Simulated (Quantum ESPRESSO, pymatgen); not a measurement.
# PbO2 (Plattnerite): is the PBE cell converged?, part 2 of 2

The experiment: a structure determination of PbO2 (Plattnerite) (doi:10.1107/S0567740880008813, 1980; from the Crystallography Open Database) gives coordinates of symmetry P4_2/mnm and, in the standard setting, a = 4.9578 Å, c = 3.3878 Å; the temperature isn't stated. Of 2 other database entries left by a screen for date, conditions and known doubts (one for each paper, copies merged, outliers from papers on other subjects dropped), 2 agree within 0.3 % on the edges; their volumes differ by -0.1 to 0.0 %. The database also has entries of this formula in Pnma, Fm-3m and Pbcn, which weren't examined. The calculations give a static lattice, without the thermal and zero-point expansion that the measured cell holds, so a cell somewhat smaller than measured can be the better one. Before PBE is judged against this, how far do numerical settings move its result?

Plane-wave DFT relaxations.

So far. Step 3 (PBE, k-mesh 3×3×4): PBE, k-mesh 3×3×4: volume error +6.2 %, against +6.3 % for PBE; the edges move by 0.33 % at most. Step 4 (PBE, cutoff 735 eV): PBE, cutoff 735 eV: volume error +6.2 %, against +6.3 % for PBE; the edges move by 0.03 % at most.

## Step 5: PBE, cutoff 408 eV

Level of this step: DFT, PBE, plane waves, GBRV 1.5 ultrasoft potentials, scalar-relativistic, no spin, cell and ions relaxed at zero pressure, no thermal or zero-point expansion (Quantum ESPRESSO).

This run takes the base input with another plane-wave cutoff, for wavefunctions and density alike. Stress converges more slowly with the basis than energy does, so cells feel a low cutoff first.

The input, pw.in:

```
&control
  calculation = 'vc-relax'
  pseudo_dir = './'
  outdir = './tmp'
  disk_io = 'none'
  tstress = .true.
  tprnfor = .true.
  forc_conv_thr = 3.89e-04
  etot_conv_thr = 1.0e-4
  nstep = 60
/
&system
  ibrav = 0
  nat = 6
  ntyp = 2
  ecutwfc = 30
  ecutrho = 180
  occupations = 'smearing'
  smearing = 'fd'
  degauss = 0.00367
/
&electrons
  conv_thr = 3.0e-08
  mixing_beta = 0.4
  electron_maxstep = 120
/
&ions
/
&cell
  press_conv_thr = 0.15
/
ATOMIC_SPECIES
  Pb 207.200 pb_pbe_v1.uspp.F.UPF
  O 15.999 o_pbe_v1.2.uspp.F.UPF
CELL_PARAMETERS angstrom
  4.95770000 0.00000000 0.00000000
  0.00000000 4.95770000 0.00000000
  0.00000000 0.00000000 3.38790000
ATOMIC_POSITIONS crystal
  Pb 0.00000000 0.00000000 0.00000000
  Pb 0.50000000 0.50000000 0.50000000
  O 0.30720000 0.30720000 0.00000000
  O 0.19280000 0.80720000 0.50000000
  O 0.69280000 0.69280000 0.00000000
  O 0.80720000 0.19280000 0.50000000
K_POINTS automatic
  6 6 8 0 0 0
```

On the command line:

```sh
OMP_NUM_THREADS=1 mpirun -n 4 pw.x -nk 4 -in pw.in > pw.x.log
```

The log of the run:

```text
[banner, memory and clock lines left out]
Program PWSCF v.7.5 starts

          URL

     Message from routine setup:
     using ibrav=0 with symmetry is DISCOURAGED, use correct ibrav instead

     G-vector sticks info

     bravais-lattice index     =            0
     lattice parameter (alat)  =       9.3687  a.u.
     unit-cell volume          =     561.9371 (a.u.)^3
     number of atoms/cell      =            6
[...]
Computing stress (Cartesian axis) and pressure

     negative rho (up, down):  3.064E-02 0.000E+00
          total   stress  (Ry/bohr**3)                   (kbar)     P=        1.46
[...]
0.00000000  -0.00000519   0.00000000            0.00       -0.76        0.00
   0.00000000   0.00000000   0.00004005            0.00        0.00        5.89

     Message from routine punch:
     Nothing written, as per user request (disk_io='none')

     [... timings left out ...]
[key lines of the parts left out:]
!    total energy              =    -457.24225838 Ry
the Fermi energy is     8.4695 ev
convergence has been achieved in  12 iterations
```

Wall time 71 s (4 MPI ranks of Arm Neoverse V1, shared host); peak memory 0.34 GiB.

Conventional cell: a = 4.9447 Å (-0.27 %), c = 3.4188 Å (+0.91 %); volume 13.931 Å³ an atom.

PBE, cutoff 408 eV: volume error +0.4 %, against +6.3 % for PBE; the edges move by 2.55 % at most.

## Step 6: PBE, k-mesh 8×8×10

This run takes the base input with another k-mesh, to see whether the cell has converged in Brillouin-zone sampling.

Changes to pw.in since step 5:

```diff
@@ -15,4 +15,4 @@
   ntyp = 2
-  ecutwfc = 30
-  ecutrho = 180
+  ecutwfc = 40
+  ecutrho = 240
   occupations = 'smearing'
@@ -46,2 +46,2 @@
 K_POINTS automatic
-  6 6 8 0 0 0
+  8 8 10 0 0 0
```

The log of the run:

```text
[banner, memory and clock lines left out]
Program PWSCF v.7.5 starts

          URL

     Message from routine setup:
     using ibrav=0 with symmetry is DISCOURAGED, use correct ibrav instead

     G-vector sticks info

     bravais-lattice index     =            0
     lattice parameter (alat)  =       9.3687  a.u.
     unit-cell volume          =     561.9371 (a.u.)^3
     number of atoms/cell      =            6
[...]
Computing stress (Cartesian axis) and pressure

     negative rho (up, down):  3.365E-02 0.000E+00
          total   stress  (Ry/bohr**3)                   (kbar)     P=        1.23
[...]
0.00000000   0.00000931   0.00000000            0.00        1.37        0.00
   0.00000000   0.00000000   0.00000641            0.00        0.00        0.94

     Message from routine punch:
     Nothing written, as per user request (disk_io='none')

     [... timings left out ...]
[key lines of the parts left out:]
!    total energy              =    -457.28708700 Ry
the Fermi energy is     7.6072 ev
convergence has been achieved in  12 iterations
```

Elapsed: 5.1 min, on 4 MPI ranks; peak memory 0.48 GiB.

Conventional cell: a = 5.0729 Å (+2.32 %), c = 3.4396 Å (+1.53 %); volume 14.753 Å³ an atom.

PBE, k-mesh 8×8×10: volume error +6.3 %, against +6.3 % for PBE; the edges move by 0.05 % at most.

## Step 7: PBE, smearing 1.5 eV

The next run changes the settings shown in the input.

Changes to pw.in since step 6:

```diff
@@ -9,3 +9,3 @@
   etot_conv_thr = 1.0e-4
-  nstep = 60
+  nstep = 30
 /
@@ -19,3 +19,3 @@
   smearing = 'fd'
-  degauss = 0.00367
+  degauss = 0.11025
 /
@@ -46,2 +46,2 @@
 K_POINTS automatic
-  8 8 10 0 0 0
+  6 6 8 0 0 0
```

The log of the run:

```text
[banner, memory and clock lines left out]
Program PWSCF v.7.5 starts

          URL

     Message from routine setup:
     using ibrav=0 with symmetry is DISCOURAGED, use correct ibrav instead

     G-vector sticks info

     bravais-lattice index     =            0
     lattice parameter (alat)  =       9.3687  a.u.
     unit-cell volume          =     561.9371 (a.u.)^3
     number of atoms/cell      =            6
     number of atomic types    =            2
     number of electrons       =        52.00
     number of Kohn-Sham states=           31
     kinetic-energy cutoff     =      40.0000  Ry
     charge density cutoff     =     240.0000  Ry
     scf convergence threshold =      3.0E-08
     mixing beta               =       0.4000
     number of iterations used =            8  plain     mixing
     energy convergence thresh.=      1.0E-04
     force convergence thresh. =      3.9E-04
     press convergence thresh. =      1.5E-01
     Exchange-correlation= SLA  PW   PBE  PBE
                           (   1   4   3   4   0   0   0)
     nstep                     =           30

     celldm(1)=   9.368695  celldm(2)=   0.000000  celldm(3)=   0.000000
     celldm(4)=   0.000000  celldm(5)=   0.000000  celldm(6)=   0.000000

     crystal axes: (cart. coord. in units of alat)
               a(1) = (   1.000000   0.000000   0.000000 )
               a(2) = (   0.000000   1.000000   0.000000 )
               a(3) = (   0.000000   0.000000   0.683361 )

     reciprocal axes: (cart. coord. in units 2 pi/alat)
               b(1) = (  1.000000  0.000000  0.000000 )
               b(2) = (  0.000000  1.000000  0.000000 )
               b(3) = (  0.000000  0.000000  1.463355 )

     PseudoPot. # 1 for Pb read from file:
     ./pb_pbe_v1.uspp.F.UPF
     Pseudo is Ultrasoft + core correction, Zval = 14.0
     Generated by new atomic code, or converted to UPF format
     Using radial grid of  899 points,  6 beta functions with:
                l(1) =   0
                l(2) =   0
                l(3) =   1
[...]
Q(r) pseudized with  6 coefficients,  rinner =    1.000   1.000   1.000
                                                       1.000   1.000

     PseudoPot. # 2 for O  read from file:
     ./o_pbe_v1.2.uspp.F.UPF
     Pseudo is Ultrasoft + core correction, Zval =  6.0
     Generated by new atomic code, or converted to UPF format
     Using radial grid of  737 points,  5 beta functions with:
[...]
Q(r) pseudized with  8 coefficients,  rinner =    0.900   0.900   0.900
                                                       0.900   0.900

     atomic species   valence    mass     pseudopotential
     Pb               14.00   207.20000     Pb( 1.00)
[...]
0.900   0.900

     atomic species   valence    mass     pseudopotential
     Pb               14.00   207.20000     Pb( 1.00)
     O                 6.00    15.99900     O ( 1.00)

     16 Sym. Ops., with inversion, found ( 8 have fractional translation)

   Cartesian axes

     site n.     atom                  positions (alat units)
         1        Pb     tau(   1) = (   0.0000000   0.0000000  -0.0000000  )
         2        Pb     tau(   2) = (   0.5545459   0.5545459   0.3884693  )
[...]
5        O      tau(   5) = (   0.7674816   0.7674816  -0.0000000  )
         6        O      tau(   6) = (   0.8961561   0.2129357   0.3884693  )

     number of k points=    50  Fermi-Dirac smearing, width (Ry)=  0.1103
     [... k-point list left out ...]

     Dense  grid:    49271 G-vectors     FFT dimensions: (  54,  54,  36)

     Smooth grid:    26821 G-vectors     FFT dimensions: (  48,  48,  30)

     Check: negative core charge=   -0.000006

     Initial potential from superposition of free atoms

     starting charge      51.9953, renormalised to      52.0000

[...]
Starting wfcs are   34 randomized atomic wfcs

     per-process dynamical memory:    61.1 Mb

     Self-consistent Calculation

[...]
total energy              =    -457.88461370 Ry
[...]
iteration # 10     ecut=    40.00 Ry     beta= 0.40
     Davidson diagonalization with overlap
     ethr =  1.47E-10,  avg # of iterations =  4.1

[...]
total energy              =    -457.88461374 Ry
     estimated scf accuracy    <          8.7E-10 Ry

     iteration # 11     ecut=    40.00 Ry     beta= 0.40
     Davidson diagonalization with overlap
     ethr =  1.68E-12,  avg # of iterations = 13.0

[...]
End of self-consistent calculation
     [... eigenvalues left out ...]
     the Fermi energy is     5.7990 ev

!    total energy              =    -457.88461375 Ry
     estimated scf accuracy    <          1.8E-10 Ry
     smearing contrib. (-TS)   =      -1.24364888 Ry
     internal energy E=F+TS    =    -456.64096487 Ry

     The total energy is F=E-TS. E is the sum of the following terms:
     one-electron contribution =    -143.49567040 Ry
     hartree contribution      =     104.42183619 Ry
     xc contribution           =    -155.21789842 Ry
     ewald contribution        =    -262.34923224 Ry

     convergence has been achieved in  11 iterations

     negative rho (up, down):  3.123E-02 0.000E+00

     Forces acting on atoms (cartesian axes, Ry/au):

[...]
atom    5 type  2   force =    -0.00004189   -0.00004189   -0.00000000
     atom    6 type  2   force =     0.00004189   -0.00004189   -0.00000000

     Total force =     0.000118     Total SCF correction =     0.000006

     Computing stress (Cartesian axis) and pressure

     negative rho (up, down):  3.123E-02 0.000E+00
          total   stress  (Ry/bohr**3)                   (kbar)     P=       28.03
[...]
0.00000000   0.00017680   0.00000000            0.00       26.01        0.00
   0.00000000   0.00000000   0.00021800            0.00        0.00       32.07

     Message from routine punch:
     Nothing written, as per user request (disk_io='none')

     [... timings left out ...]
```

Elapsed: 4.3 min, on 4 MPI ranks; peak memory 0.58 GiB.

The run finished. A setting was moved off its sound value on purpose, so it serves as a test and not as the result.

The fault put into the input: smearing far too wide (width = 1.5).

Cell at the end: a = 5.499 Å, c = 3.852 Å, against 5.074, 3.438 Å for PBE.

A wide smearing empties bonding states and fills antibonding ones, which acts as a hot electron gas and swells the cell. The cure is a width of 0.05 eV or so.

## Step 8: Side by side

```
               run  Δa (%)  Δc (%)     c/a  ΔV (%)  largest atom shift from the start (Å)  wall time
               PBE   +2.34   +1.48  0.6776    +6.3                                  0.005      3 min
 PBE, k-mesh 3×3×4   +2.14   +1.82  0.6812    +6.2                                  0.004       48 s
PBE, cutoff 735 eV   +2.34   +1.45  0.6774    +6.2                                  0.005    4.5 min
PBE, cutoff 408 eV   -0.27   +0.91  0.6914    +0.4                                  0.002       71 s
PBE, k-mesh 8×8×10   +2.32   +1.53  0.6780    +6.3                                  0.005    5.1 min
```

The measured c/a is 0.6833. Shifts are changes of fractional coordinates times the final cell. Quantum ESPRESSO times are on 4 MPI ranks of Arm Neoverse V1, shared host.

## Step 9: What came out

```
measured volume                  : 13.879 Å³ an atom
PBE, base settings               : 14.752 Å³ an atom (+6.3 %)
range over the runs of the table : +0.4 to +6.3 %
```

**Reading.** Among the runs of the table, settings move the PBE volume by 5.9 points at most (PBE, cutoff 408 eV) and single edges by 2.61 %, against a volume error of +6.3 % in the base run. A denser mesh and a higher cutoff move no edge by more than 0.05 %. Thermal and zero-point motion add to the measured volume, from a few tenths of a percent in stiff or open networks to a few percent in soft salts, soft metals and crystals of the lightest elements. A static lattice lacks it, so the fair target lies below the measured volume, by an amount that wasn't calculated. No run shown here has spin-orbit coupling, which can matter for elements this heavy. The series held 9 more runs that this account leaves out, of which 1 used unsound settings on purpose. Their results may lie outside the ranges given here.

[Logs are printed without paths, hosts, clocks, repeated set-up lines and the standing remarks that a program may print on its own settings, such as how far it seeks lower states.]

[Hosts, paths, dates, database ids (printed as entryN), source tags and the programs' standing remarks are cut or masked in the printed files.]

[Quantum ESPRESSO's closing line is left out.]
